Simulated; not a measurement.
## How Ca absorbs and reflects light: ground state and bands

DFT, PBE, plane-wave PAW, default files, scalar-relativistic, ground state.

First the ground state: is it a metal or has it a gap?

Input file input.yaml:

```yaml
crystal:
  lattice:
    - [0.0, 2.7942, 2.7942]
    - [2.7942, 0.0, 2.7942]
    - [2.7942, 2.7942, 0.0]
  atoms:
    - { symbol: Ca, position: [0.0, 0.0, 0.0] }
kpoints:
  mp_grid: { grid: [7, 7, 7] }
  band_path:
    path:
      - [[0.0, 0.0, 0.0], [0.5, 0.0, 0.5], [0.5, 0.25, 0.75], [0.375, 0.375, 0.75], [0.0, 0.0, 0.0], [0.5, 0.5, 0.5], [0.625, 0.25, 0.625], [0.5, 0.25, 0.75], [0.5, 0.5, 0.5], [0.375, 0.375, 0.75]]
      - [[0.625, 0.25, 0.625], [0.5, 0.0, 0.5]]
    npoints: 6
scf:
  occupations: { method: fermi_dirac, width: 0.05 }
  n_extra_bands: 6
hamiltonian:
  xc: pbe
  pseudopotentials: { kind: paw }
output:
  forces: true
  stress: true
  populations: true
  write_bands: true
  write_density: true
  write_potential: true
  elf: true
  volumetric_format: npy
```

Started as:

```sh
dft run input.yaml --threads 4 --pin off --max-ram 8192MiB --backend cpu --events-out ev --progress --plain --runs-dir out
```

Before running it: what should come out for the electronic bands?

An even count of 10 valence electrons could fill 5 bands, but bands overlap in energy here, so the system is a metal.

ELF in the ac plane of the conventional cell at fractional y = 0.000, with atoms of Ca within 0.2 Å of it. It is the smooth field of the valence electrons, not physical close to the nuclei.

Valence density in the ac plane of the conventional cell at fractional y = 0.000, with atoms of Ca within 0.2 Å of it.

Numbers from this step:

- volume: 43.63 Å³
- gap on the path: 0 eV

Electronic bands along the path, in eV, zero at the Fermi level; # counts the bands kept:

| point | #1 | #2 | #3 | #4 | #5 |
| --- | --- | --- | --- | --- | --- |
| Γ | -3.98 | 2.27 | 2.27 | 2.27 | 3.29 |
| halfway | -2.67 | 1.29 | 2.16 | 2.83 | 2.83 |
| X | -0.44 | 0.58 | 0.89 | 3.94 | 4.12 |
| halfway | -0.17 | 0.59 | 0.81 | 3.24 | 4.12 |
| W | 0.20 | 0.66 | 0.66 | 2.46 | 4.13 |
| halfway | 0.10 | 0.51 | 0.74 | 2.79 | 3.98 |
| K | 0.03 | 0.40 | 0.78 | 3.15 | 3.86 |
| halfway | -2.52 | 1.26 | 1.98 | 2.74 | 2.85 |
| Γ | -3.98 | 2.27 | 2.27 | 2.27 | 3.29 |
| halfway | -2.98 | 1.38 | 2.40 | 2.40 | 3.31 |
| L | -0.98 | -0.20 | 2.16 | 2.16 | 3.95 |
| halfway | -0.49 | -0.13 | 1.60 | 2.49 | 3.87 |
| U | 0.03 | 0.40 | 0.78 | 3.15 | 3.86 |
| halfway | 0.10 | 0.51 | 0.74 | 2.79 | 3.98 |
| W | 0.20 | 0.66 | 0.66 | 2.46 | 4.13 |
| halfway | -0.34 | -0.10 | 1.46 | 2.56 | 3.79 |
| L | -0.98 | -0.20 | 2.16 | 2.16 | 3.95 |
| halfway | -0.49 | -0.13 | 1.60 | 2.49 | 3.87 |
| K | 0.03 | 0.40 | 0.78 | 3.15 | 3.86 |
| jump to U | 0.03 | 0.40 | 0.78 | 3.15 | 3.86 |
| halfway | -0.30 | 0.57 | 0.85 | 3.64 | 4.06 |
| X | -0.44 | 0.58 | 0.89 | 3.94 | 4.12 |

The electronic bands as a text plot (rows in eV, shown from -4.0 to 4.6 only):

```
    4.4 |          *   *                        *    *        **
    4.0 |       *************            ***********  ***********
    3.7 |    **** **     **  **        **   ****    **     *** *
    3.3 |**** **           **  ********                       *
    3.0 | *  *      *   ***  ***              ***            *
    2.6 |  **        ***   *****            **   *****     **
    2.3 |**  *                 *************          *****
    1.9 |  **                **     **    **          ** **
    1.6 |     **           **  *      *     *        *     *
    1.2 |    *  *            **              *      *       *
    0.8 |     ***************          *      ******         ****
    0.5 |        *********                     *** *         ****
    0.1 |           ******              *     *******        *
   -0.2 |         **                     *****       ******** **
   -0.6 |        *        *                **         *   **    *
   -0.9 |       *                        **            ***
   -1.3 |
   -1.7 |     **           **           *
   -2.0 |
   -2.4 |                    **        *
   -2.7 |    *
   -3.1 |                             *
   -3.4 |  **                  *    **
   -3.8 |**                     ****
         Γ       X    W  K        Γ      L     U  W     L   K|U X
```

Ten even steps from '0' (0.08) to '9' (0.85), each cell a mean:
```
996016777730389
972026666640058
210134333442002
012320000013210
555300354101455
776204999710477
775107999930377
775106999820477
666202798500466
334310121002443
000232100133100
530035555541015
994026777640179
997015777730399
```

Ten even steps from '_' (0.0 e/Å³) to '@' (6.4 e/Å³), each cell a mean:
```
%%==..____________________::##
--..________________________::
______________________________
______________________________
______________________________
____________--++==..__________
__________..**@@%%--__________
__________..++%%##::__________
____________..--::____________
______________________________
______________________________
______________________________
++::______________________..==
@@++..____________________--%%
```

Wall times in the study that this comes from, which may hold more runs than are used here (PBE, Ca, 1 atom, cutoff 420 eV), all on 4 threads of Intel Xeon Platinum 8488C (Sapphire Rapids), shared host:

| run | k-mesh | dense mesh | wall time |
| --- | --- | --- | --- |
| SCF and bands | 7×7×7 | – | 6.2 s |
| SCF and optical response | 9×9×9 | 10×10×10 | 4.1 s |

[Logs are printed without paths, hosts, clocks, repeated set-up lines and the standing remarks that a program may print on its own settings, such as how far it seeks lower states.]

[Hosts, paths, dates, database ids (printed as entryN), source tags and the programs' standing remarks are cut or masked in the printed files.]
